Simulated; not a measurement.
**Charge state −1 of C_O in ThSO (P4/nmm)**

Aim: the structure, spin and electronic states of C_O in ThSO (P4/nmm) with charge −1. The model is a cell of 48 host atoms with 1 O taken out and 1 C put in.

Method: plane-wave PAW DFT, r2SCAN; relaxation and single points of a defect supercell at fixed charge in a uniform background.

## Step 1: Starting point

The cell holds 48 atoms: 16 Th, 16 S, 15 O and 1 C. Its edges and angles: a = 7.954 Å, b = 7.954 Å, c = 13.544 Å, α = 90.0°, β = 90.0°, γ = 90.0°. It derives from ThSO (space group P4/nmm). Nearest the centre at fractional (0.500, 0.500, 0.500): C47 at 0.00 Å, Th44 at 2.40 Å, Th32 at 2.40 Å, Th13 at 2.40 Å, Th37 at 2.40 Å, O24 at 2.81 Å, O48 at 2.81 Å, O12 at 2.81 Å. The cell carries charge −1.

Structure file:

```xyz
48
Lattice="7.9538 0.0000 0.0000 0.0000 7.9538 0.0000 0.0000 0.0000 13.5444" Properties=species:S:1:pos:R:3 pbc="T T T"
Th    1.9884    0.0000    5.4214
Th    0.0000    1.9884    1.3509
S     0.0000    1.9884    4.3296
S     1.9884    0.0000    2.4426
O     0.0000    0.0000    0.0000
O     1.9884    1.9884    0.0000
Th    1.9884    0.0000   12.1936
Th    0.0000    1.9884    8.1231
S     0.0000    1.9884   11.1019
S     1.9884    0.0000    9.2148
O     0.0000    0.0000    6.7722
O     1.9884    1.9884    6.7722
Th    1.9884    3.9769    5.4214
Th    0.0000    5.9653    1.3509
S     0.0000    5.9653    4.3296
S     1.9884    3.9769    2.4426
O     0.0000    3.9769    0.0000
O     1.9884    5.9653    0.0000
Th    1.9884    3.9769   12.1936
Th    0.0000    5.9653    8.1231
S     0.0000    5.9653   11.1019
S     1.9884    3.9769    9.2148
O     0.0000    3.9769    6.7722
O     1.9884    5.9653    6.7722
Th    5.9653    0.0000    5.4214
Th    3.9769    1.9884    1.3509
S     3.9769    1.9884    4.3296
S     5.9653    0.0000    2.4426
O     3.9769    0.0000    0.0000
O     5.9653    1.9884    0.0000
Th    5.9653    0.0000   12.1936
Th    3.9769    1.9884    8.1231
S     3.9769    1.9884   11.1019
S     5.9653    0.0000    9.2148
O     3.9769    0.0000    6.7722
O     5.9653    1.9884    6.7722
Th    5.9653    3.9769    5.4214
Th    3.9769    5.9653    1.3509
S     3.9769    5.9653    4.3296
S     5.9653    3.9769    2.4426
O     3.9769    3.9769    0.0000
O     5.9653    5.9653    0.0000
Th    5.9653    3.9769   12.1936
Th    3.9769    5.9653    8.1231
S     3.9769    5.9653   11.1019
S     5.9653    3.9769    9.2148
C     3.9769    3.9769    6.7722
O     5.9653    5.9653    6.7722
```

Screening for the image-charge correction: ε∞ = (7.75, 7.75, 7.21), ε0 = (26.59, 26.59, 20.78), from a response run on this crystal (DFPT, PBEsol) at that run's own cell.

The cell's shortest repeat is 8.0 Å.

The run is spin-polarised, with the moment locked to 1 μB.

## Step 2: Relaxation, r2SCAN

Random displacements of about 0.05 Å break the site symmetry at the start, so that the relaxation can reach a distorted minimum if there is one. Forces are taken at the zone centre alone. The cell holds 1 electron more than the neutral one, with a uniform background that keeps it neutral on the whole. The electron count is odd, so at least one spin is unpaired; this run locks the moment at 1 μB.

File qm1_M1.relax/input.yaml:

```yaml
crystal:
  lattice:
    - [3.97688746, 0.0, 0.0]
    - [0.0, 3.97688746, 0.0]
    - [0.0, 0.0, 6.77222474]
  atoms:
    - { symbol: Th, position: [0.5, 0.0, 0.80053] }
    - { symbol: Th, position: [0.0, 0.5, 0.19947] }
    - { symbol: S, position: [0.0, 0.5, 0.63932213] }
    - { symbol: S, position: [0.5, 0.0, 0.36067787] }
    - { symbol: O, position: [0.0, 0.0, 0.0] }
    - { symbol: O, position: [0.5, 0.5, 0.0] }
  supercell: [2, 2, 2]
  defects: [{ substitution: { at: 46, symbol: C } }]
total_charge: -1
basis:
  ecutwfc: 500
  xc_grid: 2
hamiltonian:
  xc: r2scan
kpoints:
  mp_grid: { grid: [1, 1, 1] }
magnetization:
  spin_polarized: true
  initial_magnetization: 1
  spin_locking: { lock_magnetization: hard }
scf:
  occupations: { method: fixed }
  max_iter: 80
output:
  forces: true
  charged_corrections:
    epsilon: [7.75, 7.75, 7.21]
    static_epsilon: [26.59, 26.59, 20.78]
relax:
  f_tol: 0.02
  max_steps: 80
  random_displacement: { amplitude: 0.05, seed: 7188 }
checkpoint:
  write: "../qm1_M1.relax.run"
  compress: false
  write_wavefunctions: true
  write_every: 100000
```

Run with:

```
$ dft run input.yaml --threads 4 --pin off --max-ram 7536MiB --backend cpu --events-out ev --progress --plain --runs-dir out
```

Numbers of over 12 decimals in the logs are rounded to 6 here.

What it wrote:

```text
[... repeated set-up lines and file paths are left out, and long positions are rounded to six places ...]
Warning: This run holds its total moment fixed (magnetization.spin_locking.lock_magnetization: hard) and mixes its density by anderson or broyden (scf.mixing.algorithm, typed or taken by auto). [...]
Engine: dft, aarch64-unknown-linux-gnu
Pseudopotentials: kind: paw
Pseudopotential: Th, paw, valence charge 12, recommended cutoff 500 eV (meta_gga), Th.paw
Pseudopotential: S, paw, valence charge 6, recommended cutoff 500 eV (meta_gga), S.paw
Pseudopotential: O, paw, valence charge 6, recommended cutoff 500 eV (meta_gga), O.paw
Pseudopotential: C, paw, valence charge 4, recommended cutoff 500 eV (meta_gga), C.paw
Functional definition: r2SCAN
  parameter k0 = 0.174
  parameter k1 = 0.065
  parameter a1 = 4.9479
  exchange = r2scan_x(k0 = k0, k1 = k1, a1 = a1)
  correlation = r2scan_c
Crystal: 48 atoms, lattice volume = 856.856 Å³
Basis set: ecut = 500 eV, 21777 PW (Γ), exchange–correlation on 120×120×200 points (8 copies of the dense FFT grid, shifted against one another)
Bands: 240, of which v1, the nominal top of the filled ones, is band 192 counted from 1 (191 counted from 0)
Symmetry: 1 space group operations
k-points: 1
Non-local potential: Th, projectors of the file, l = 0: 3, l = 1: 2, l = 2: 2, l = 3: 3
Non-local potential: S, projectors of the file, l = 0: 2, l = 1: 2, l = 2: 2
Non-local potential: O, projectors of the file, l = 0: 2, l = 1: 2, l = 2: 1
Non-local potential: C, projectors of the file, l = 0: 2, l = 1: 2, l = 2: 1
PAW form: soft (Blöchl's): semilocal exchange-correlation on the pseudo side does not see the compensation charge
PAW frozen core: Th, regenerated for the run's functional (the file was generated under x = pbe(κ = 0.804, μ = 0.219515), c = pbe(β = 0.066725))
PAW frozen core: S, regenerated for the run's functional (the file was generated under x = pbe(κ = 0.804, μ = 0.219515), c = pbe(β = 0.066725))
PAW frozen core: O, regenerated for the run's functional (the file was generated under x = pbe(κ = 0.804, μ = 0.219515), c = pbe(β = 0.066725))
PAW frozen core: C, regenerated for the run's functional (the file was generated under x = pbe(κ = 0.804, μ = 0.219515), c = pbe(β = 0.066725))
PAW one-centre angular grid: Th, 974 points (default); XC on 160 Gauss nodes
PAW one-centre angular grid: S, 302 points (default); XC on 160 Gauss nodes
PAW one-centre angular grid: O, 302 points (default); XC on 160 Gauss nodes
PAW one-centre angular grid: C, 302 points (default); XC on 239 of its mesh's 2573 points in the sphere
Initial density: superposition of atomic densities (chi_scale 0.1, normalization cell, long waves kept (reshape's long-wave potential 0.57 eV rms))
Starting moments: Σ|m| = 1 μB on 48 of 48 sites
Initial wavefunctions: pseudopotential atomic-orbital guess
Functional: x = r2scan, c = r2scan; τ floored in thin density (d = 2e-4 eV/Å³)
SCF iter   1: F=—  HF=-235299.435320 eV  |F-HF|=—  |Δ(HF+E_count)|=         —  Δρ=3.86e-2 (↑3.66e-2 ↓3.86e-2)  dr2=1.26e2  dr2_τ=5.77e-1  dr2_m=7.61e-2  M=1.000 μB ∫|m|=1.073 μB  β_m=1.20  ethr=3.10e-3  ⟨swp⟩=4.0  Hψ=1806  notcnv=0  defer=90
preconditioner: auto → Resta (q_TF=auto, 2.386 Å⁻¹)  ε∞=4.9  [insulator: Δε(μ)=0.021 eV  Ē_g=12.049 eV  n_scr=182 (ndim 8)  ℏωp=23.8 eV  f_vac=0.000  ε∞_Penn≈4.9]
spin=Collinear: Resta preconditioning applied to the charge; magnetization (m = ρ↑ − ρ↓) channel mixes plain (no charge-response kernel on spin).
SCF iter   2: F=—  HF=-235286.030321 eV  |F-HF|=—  |Δ(HF+E_count)|=    1.34e1  Δρ=1.78e-2 (↑1.78e-2 ↓1.70e-2)  dr2=2.90e1  dr2_τ=2.59e-1  dr2_m=1.01e-1  M=1.000 μB ∫|m|=1.221 μB  β_m=1.20  ethr=3.10e-3  ⟨swp⟩=3.0  Hψ=868  notcnv=0  defer=92  κ⁻¹=1.0e0(r=1)
SCF iter   3: F=—  HF=-235283.782884 eV  |F-HF|=—  |Δ(HF+E_count)|=    2.25e0  Δρ=1.16e-2 (↑9.98e-3 ↓1.16e-2)  dr2=6.05e0  dr2_τ=7.58e-2  dr2_m=8.02e-2  M=1.000 μB ∫|m|=1.340 μB  β_m=1.20  ethr=3.10e-3  ⟨swp⟩=3.5  Hψ=719  notcnv=0  defer=90  κ⁻¹=9.4e-2(r=2)
SCF iter   4: F=—  HF=-235284.010347 eV  |F-HF|=—  |Δ(HF+E_count)|=   2.27e-1  Δρ=7.23e-3 (↑7.22e-3 ↓7.23e-3)  dr2=2.35e0  dr2_τ=1.93e-2  dr2_m=1.13e-3  M=1.000 μB ∫|m|=1.218 μB  β_m=1.20  ethr=1.58e-3  ⟨swp⟩=2.5  Hψ=710  notcnv=0  defer=93  κ⁻¹=1.6e-2(r=3)
SCF iter   5: F=—  HF=-235284.165419 eV  |F-HF|=—  |Δ(HF+E_count)|=   1.55e-1  Δρ=3.29e-3 (↑3.29e-3 ↓3.25e-3)  dr2=3.10e-1  dr2_τ=2.97e-3  dr2_m=1.88e-3  M=1.000 μB ∫|m|=1.186 μB  β_m=1.20  ethr=6.15e-4  ⟨swp⟩=2.5  Hψ=708  notcnv=0  defer=92  κ⁻¹=2.2e-3(r=4)
SCF iter   6: F=—  HF=-235284.212565 eV  |F-HF|=—  |Δ(HF+E_count)|=   4.71e-2  Δρ=1.94e-3 (↑1.88e-3 ↓1.94e-3)  dr2=1.05e-1  dr2_τ=7.83e-4  dr2_m=3.99e-4  M=1.000 μB ∫|m|=1.182 μB  β_m=1.20  ethr=8.08e-5  ⟨swp⟩=2.0  Hψ=709  notcnv=0  defer=93  κ⁻¹=6.2e-4(r=5)
SCF iter   7: F=—  HF=-235284.228058 eV  |F-HF|=—  |Δ(HF+E_count)|=   1.55e-2  Δρ=5.00e-4 (↑4.96e-4 ↓5.00e-4)  dr2=5.76e-3  dr2_τ=1.06e-4  dr2_m=2.17e-4  M=1.000 μB ∫|m|=1.178 μB  β_m=1.20  ethr=2.75e-5  ⟨swp⟩=2.0  Hψ=588  notcnv=0  defer=93  κ⁻¹=7.5e-5(r=6)
SCF iter   8: F=—  HF=-235284.229646 eV  |F-HF|=—  |Δ(HF+E_count)|=   1.59e-3  Δρ=3.23e-4 (↑3.00e-4 ↓3.23e-4)  dr2=2.13e-3  dr2_τ=3.17e-5  dr2_m=1.93e-5  M=1.000 μB ∫|m|=1.174 μB  β_m=1.20  ethr=1.50e-6  ⟨swp⟩=2.0  Hψ=585  notcnv=0  defer=93  κ⁻¹=1.2e-5(r=7)
SCF iter   9: F=—  HF=-235284.230675 eV  |F-HF|=—  |Δ(HF+E_count)|=   1.03e-3  Δρ=1.82e-4 (↑1.41e-4 ↓1.82e-4)  dr2=5.35e-4  dr2_τ=6.08e-6  dr2_m=1.41e-5  M=1.000 μB ∫|m|=1.174 μB  β_m=1.20  ethr=5.56e-7  ⟨swp⟩=2.0  Hψ=699  notcnv=0  defer=93  κ⁻¹=2.7e-6(r=8)
SCF iter  10: F=—  HF=-235284.230948 eV  |F-HF|=—  |Δ(HF+E_count)|=   2.73e-4  Δρ=1.12e-4 (↑7.79e-5 ↓1.12e-4)  dr2=2.26e-4  dr2_τ=1.06e-6  dr2_m=3.80e-6  M=1.000 μB ∫|m|=1.175 μB  β_m=1.20  ethr=1.40e-7  ⟨swp⟩=2.5  Hψ=718  notcnv=0  defer=93  κ⁻¹=2.4e-6(r=8)
SCF iter  11: F=—  HF=-235284.231009 eV  |F-HF|=—  |Δ(HF+E_count)|=   6.13e-5  Δρ=7.82e-5 (↑5.14e-5 ↓7.82e-5)  dr2=1.11e-4  dr2_τ=3.53e-7  dr2_m=2.02e-6  M=1.000 μB ∫|m|=1.175 μB  β_m=1.20  ethr=5.90e-8  ⟨swp⟩=3.0  Hψ=719  notcnv=0  defer=93  κ⁻¹=4.9e-6(r=8)
SCF iter  12: F=—  HF=-235284.231031 eV  |F-HF|=—  |Δ(HF+E_count)|=   2.20e-5  Δρ=5.17e-5 (↑3.53e-5 ↓5.17e-5)  dr2=4.75e-5  dr2_τ=2.25e-7  dr2_m=8.45e-7  M=1.000 μB ∫|m|=1.175 μB  β_m=1.20  ethr=2.91e-8  ⟨swp⟩=3.0  Hψ=836  notcnv=0  defer=93  κ⁻¹=2.8e-6(r=8)
[...]
SCF iter   2: F=—  HF=-235284.908090 eV  |F-HF|=—  |Δ(HF+E_count)|=   3.81e-4  Δρ=6.83e-5 (↑6.44e-5 ↓6.83e-5)  dr2=1.71e-4  dr2_τ=1.21e-6  dr2_m=6.46e-7  M=1.000 μB ∫|m|=1.173 μB  β_m=1.20  ethr=1.12e-7  ⟨swp⟩=2.0  Hψ=872  notcnv=0  defer=92  κ⁻¹=1.0e0(r=1)
SCF iter   3: F=—  HF=-235284.908050 eV  |F-HF|=—  |Δ(HF+E_count)|=   4.00e-5  Δρ=4.16e-5 (↑3.69e-5 ↓4.16e-5)  dr2=4.50e-5  dr2_τ=3.29e-7  dr2_m=2.68e-7  M=1.000 μB ∫|m|=1.173 μB  β_m=1.20  ethr=4.47e-8  ⟨swp⟩=2.0  Hψ=646  notcnv=0  defer=89  κ⁻¹=9.0e-2(r=2)
SCF iter   4: F=—  HF=-235284.907430 eV  |F-HF|=—  |Δ(HF+E_count)|=   6.19e-4  Δρ=2.42e-5 (↑2.00e-5 ↓2.42e-5)  dr2=1.21e-5  dr2_τ=6.93e-8  dr2_m=7.29e-8  M=1.000 μB ∫|m|=1.173 μB  β_m=1.20  ethr=1.18e-8  ⟨swp⟩=2.0  Hψ=710  notcnv=0  defer=89  κ⁻¹=3.0e-3(r=3)
SCF iter   5: F=—  HF=-235284.907432 eV  |F-HF|=—  |Δ(HF+E_count)|=   2.12e-6  Δρ=1.18e-5 (↑9.98e-6 ↓1.18e-5)  dr2=2.96e-6  dr2_τ=8.67e-9  dr2_m=1.83e-8  M=1.000 μB ∫|m|=1.173 μB  β_m=1.20  ethr=3.16e-9  ⟨swp⟩=3.0  Hψ=718  notcnv=0  defer=89  κ⁻¹=4.9e-4(r=4)
SCF iter   6: F=—  HF=-235284.907433 eV  |F-HF|=—  |Δ(HF+E_count)|=   6.52e-8  Δρ=5.66e-6 (↑4.97e-6 ↓5.66e-6)  dr2=7.78e-7  dr2_τ=2.72e-9  dr2_m=6.64e-9  M=1.000 μB ∫|m|=1.173 μB  β_m=1.20  ethr=7.74e-10  ⟨swp⟩=2.5  Hψ=713  notcnv=0  defer=89  κ⁻¹=3.2e-4(r=5)
SCF iter   7: F=—  HF=-235284.907432 eV  |F-HF|=—  |Δ(HF+E_count)|=   1.66e-8  Δρ=1.86e-6 (↑1.86e-6 ↓1.84e-6)  dr2=1.00e-7  dr2_τ=8.39e-10  dr2_m=1.33e-9  M=1.000 μB ∫|m|=1.173 μB  β_m=1.20  ethr=2.61e-11  ⟨swp⟩=3.0  Hψ=1782  notcnv=0  κ⁻¹=1.1e-4(r=6)
SCF iter   8: F=-235284.907432 eV  HF=-235284.907432 eV  |F-HF|=4.98e-9  |Δ(HF+E_count)|=   4.60e-9  Δρ=9.85e-7 (↑9.68e-7 ↓9.85e-7)  dr2=2.17e-8  dr2_τ=2.39e-10  dr2_m=2.83e-10  M=1.000 μB ∫|m|=1.173 μB  ethr=2.61e-11  ⟨swp⟩=4.0  Hψ=1288  notcnv=0
SCF 8 converged in 8 iterations: F = -235284.907432 eV  dr2 = 2.17e-8
relax step   8: F+E_penalty+E_count = -235284.90743250 eV  Δ(F+E_penalty+E_count) = -4.268e-4 eV  max|allowed force component| = 1.753e-2 eV/Å  Δτ_max = 0.0035 Å  (8 SCF iters, accepted)
NSCF: frozen V_eff on 1 k-points
the band table was solved once a step of the walk had ended and its energy, with any forces and stress, was formed, with the checks that follow a solve (2770 applications of the Hamiltonian). They found nothing against the state; [...]
iter 1 solved again at ethr=5.67e-12 eV; its pass at ethr=3.10e-3 eV (dr2=2.17e-8 eV) is discarded
SCF iter   1: F=—  HF=-235284.907432 eV  |F-HF|=—  |Δ(HF+E_count)|=         —  Δρ=9.85e-7 (↑9.69e-7 ↓9.85e-7)  dr2=2.17e-8  dr2_τ=2.40e-10  dr2_m=2.82e-10  M=1.000 μB ∫|m|=1.173 μB  β_m=1.20  ethr=5.67e-12  ⟨swp⟩=1.0  Hψ=1332  notcnv=0
SCF iter   2: F=-235284.907432 eV  HF=-235284.907432 eV  |F-HF|=3.49e-9  |Δ(HF+E_count)|=   3.96e-9  Δρ=7.44e-7 (↑7.27e-7 ↓7.44e-7)  dr2=1.17e-8  dr2_τ=1.16e-10  dr2_m=4.97e-11  M=1.000 μB ∫|m|=1.173 μB  ethr=5.66e-12  ⟨swp⟩=3.0  Hψ=880  notcnv=0
SCF 9 converged in 2 iterations: F = -235284.907432 eV  dr2 = 1.17e-8
NSCF: frozen V_eff on 1 k-points
the band table was solved once a step of the walk had ended and its energy, with any forces and stress, was formed, with the checks that follow a solve (1940 applications of the Hamiltonian). They found nothing against the state; [...]
SCF converged after 2 iterations
Stability not checked: this state was not tested for a lower state beside it, because the mixer in use, unlike msr1, does not test its closes by its own steps (another_mixer; see scf.mixing.algorithm and scf.lower_state_search)
Magnetization: 1.0000 μB (192.0000 up, 191.0000 down)
Absolute magnetization: 1.1821 μB (∫|ρ↑−ρ↓|, with the PAW one-centre terms)
Spin contamination: 0.0080 ħ² per cell (⟨S²⟩ above its minimum at these occupations)
Per-site moments (μB) at R_I (Å): [(-0.000375328, 0.982027), (0.000282131, 0.990671), (0.018273, 1.223891), [... 45 left out ...]
Free energy (F): -235284.907432 eV
Harris-Foulkes:  -235284.907432 eV  (|F-HF|=3.49e-9)
Internal energy: -235284.907432 eV  (E = F + TS)
E sigma→0 (E₀):  -235284.907432 eV
Fermi energy:    12.407946 (↑ 12.316271, ↓ 12.407946) eV
--- Per-component energies (eV) ---
  E_band       = 216.700977
  E_kinetic    = 8139.292759
  E_local      = -13728.811791  (includes V_loc(G=0)·N_el)
  E_nonlocal   = 3685.950309
  E_hartree    = 4736.687536
  E_xc         = -8644.662561
  E_vxc        = -6362.132202  (∫ρ·V_xc dr)
  E_paw        = -205450.360355  (= ΣΔE_a)
  E_vpaw       = -1320.269293  (= ΣTr[D̂ρ^β])
  E_aug_tail   = 0.015421  (compensation charges beyond the density's cutoff)
  E_vtau       = 329.280591  (kinetic-family band-sum trace: ∫τ·v_τ [+ j·A + Jᵃ·Aᵃ] dr)
  E_ewald      = -24023.123382
  E_core_change = 0.104632  (= ΣΔE_core)
  E_smearing   = -0.000000  (= −TS)
  E_closure    = -0.000000  (closes the sum)
  E_deformation_potential = -20.358776  (in the stress; not in F)
  Σ components = -235284.907432   (vs F -235284.907432, Δ=0.00e0)
--- Forces (eV/Å), atoms counted from 1 ---
  atom   1  Th     0.00811060     0.00910133     0.00487389
  atom   2  Th    -0.00829983     0.00199643     0.00383476
  [... 9 atoms left out ...]
  atom  12  O     -0.01127888     0.00270964    -0.00536721
  atom  13  Th    -0.00426604    -0.00344479    -0.01757811
  [... 8 atoms left out ...]
  atom  22  S      0.00213660     0.00630638    -0.00042714
  [... 1 atom left out ...]
  atom  24  O     -0.00039666    -0.00501197     0.00304220
  [... 7 atoms left out ...]
  atom  32  Th     0.00529377    -0.01379848    -0.00226850
  [... 3 atoms left out ...]
  atom  36  O      0.00191909     0.00394700    -0.00127893
  atom  37  Th     0.01500842    -0.00595826     0.00069942
  [... 6 atoms left out ...]
  atom  44  Th    -0.00210089     0.00001261    -0.00489363
  [... 2 atoms left out ...]
  atom  47  C      0.00506787     0.00718095     0.00885654
  atom  48  O     -0.00231890    -0.00129014    -0.00026734
  max |Σ_I F_I| component: 3.56e-3 eV/Å
--- Charged-cell corrections in eV (Makov–Payne, q = -1.000 e, ε = [26.590, 26.590, 20.780]) ---
  F (periodic)     = -235284.907432  (uncorrected; the corrections below are reported, never added to it)
  E_corr1          = +0.072513  (monopole, q²α_M/2ε̄L, of the cell on which ε is isotropic)
  F Makov-Payne    = -235284.834919  (F + E_corr1; no measured alignment; for a localised charge, not one spread in a band: unchecked)
  no potential alignment in this run, which stands beside a crystal: run the host's input off dft write-host-input, and read the two finished runs by dft place-levels (neither reads a slab, a wire or a sheet, whose cell leaves a vacuum)
--- Band table (eV) ---
  k-point 0 ↑: bands = ["-27.5671", "-27.5101", "-27.4832", "-27.4807", [... 232 left out ...] "16.0893", "16.0914", "16.1075", "16.1142"]
  k-point 0 ↓: bands = ["-27.5661", "-27.5079", "-27.4827", "-27.4805", [... 232 left out ...] "16.0937", "16.1077", "16.1140", "16.1196"]
--- Relaxed structure (8 steps of the walk, 7 accepted, 0 SCFs on fresh bases) ---
  F+E_penalty+E_count = -235284.90743250 eV   max|allowed force component| = 1.753e-2 eV/Å
  atoms:
    - { symbol: Th, position: [0.250879, -0.000589, 0.399206] }
    - { symbol: Th, position: [-0.000908, 0.249397, 0.099790] }
    [... 9 atoms left out ...]
    - { symbol: O, position: [0.248470, 0.245095, 0.499831] }
    - { symbol: Th, position: [0.261408, 0.499470, 0.403651] }
    [... 8 atoms left out ...]
    - { symbol: S, position: [0.242126, 0.499293, 0.683395] }
    [... 1 atom left out ...]
    - { symbol: O, position: [0.248349, 0.753904, 0.499739] }
    [... 7 atoms left out ...]
    - { symbol: Th, position: [0.498818, 0.247613, 0.600126] }
    [... 3 atoms left out ...]
    - { symbol: O, position: [0.754727, 0.244227, 0.499576] }
    - { symbol: Th, position: [0.751840, 0.499589, 0.399704] }
    [... 6 atoms left out ...]
    - { symbol: Th, position: [0.499008, 0.751695, 0.600158] }
    [... 2 atoms left out ...]
    - { symbol: C, position: [0.501940, 0.499541, 0.501490] }
    - { symbol: O, position: [0.754883, 0.754820, 0.499536] }
```

The job ended after 3.7 min (4 threads of Arm Neoverse V1, shared host; peak memory 2.1 GiB; 14 min of CPU time).

The steps of the relaxation:

```
step  energy less that of the first step (eV)  largest force component (eV/Å)
   1                                   0.0000                          1.2521
   2                                   1.7743                          2.7773
   3                                  -0.5910                          0.6976
   4                                  -0.6343                          0.4725
   5                                  -0.6694                          0.0919
   6                                  -0.6737                          0.0528
   7                                  -0.6760                          0.0313
   8                                  -0.6764                          0.0175
```

Relaxation step 2 was tried and not accepted.

The atoms that moved most (Å, from the sites as typed, ahead of the random displacement, the mean shift of all atoms taken out):

```csv
atom,dx,dy,dz,length
Th13,0.093,0.000,0.048,0.105
S22,-0.060,-0.001,0.044,0.075
O48,0.041,0.043,-0.004,0.059
S10,-0.052,-0.001,0.025,0.058
O36,0.040,-0.042,-0.003,0.058
S27,0.003,-0.027,-0.041,0.049
S39,0.003,0.026,-0.041,0.049
S46,-0.031,0.000,-0.035,0.046
```

The largest force component ends at 0.0175 eV/Å, within the tolerance of 0.02 eV/Å. The energy fell by 0.68 eV, counted from the randomly displaced start.

Neighbours of C47 at the end:

| atom | distance (Å) |
| --- | --- |
| Th13 | 2.327 |
| Th32 | 2.408 |
| Th44 | 2.410 |
| Th37 | 2.419 |
| O12 | 2.857 |
| O24 | 2.857 |
| O36 | 2.858 |
| O48 | 2.858 |

(Continued in part 2 of 2.)

[Logs are printed without paths, hosts, clocks, repeated set-up lines and the standing remarks that a program may print on its own settings, such as how far it seeks lower states.]

[Hosts, paths, dates, database ids (printed as entryN), source tags and the programs' standing remarks are cut or masked in the printed files.]

[A defect's name tells the site on which it was built; relaxed atoms can leave that site.]

[For some hosts the program warned that the k-mesh of the response run may be too coarse for force constants and the static dielectric constant; such warnings are not shown here.]
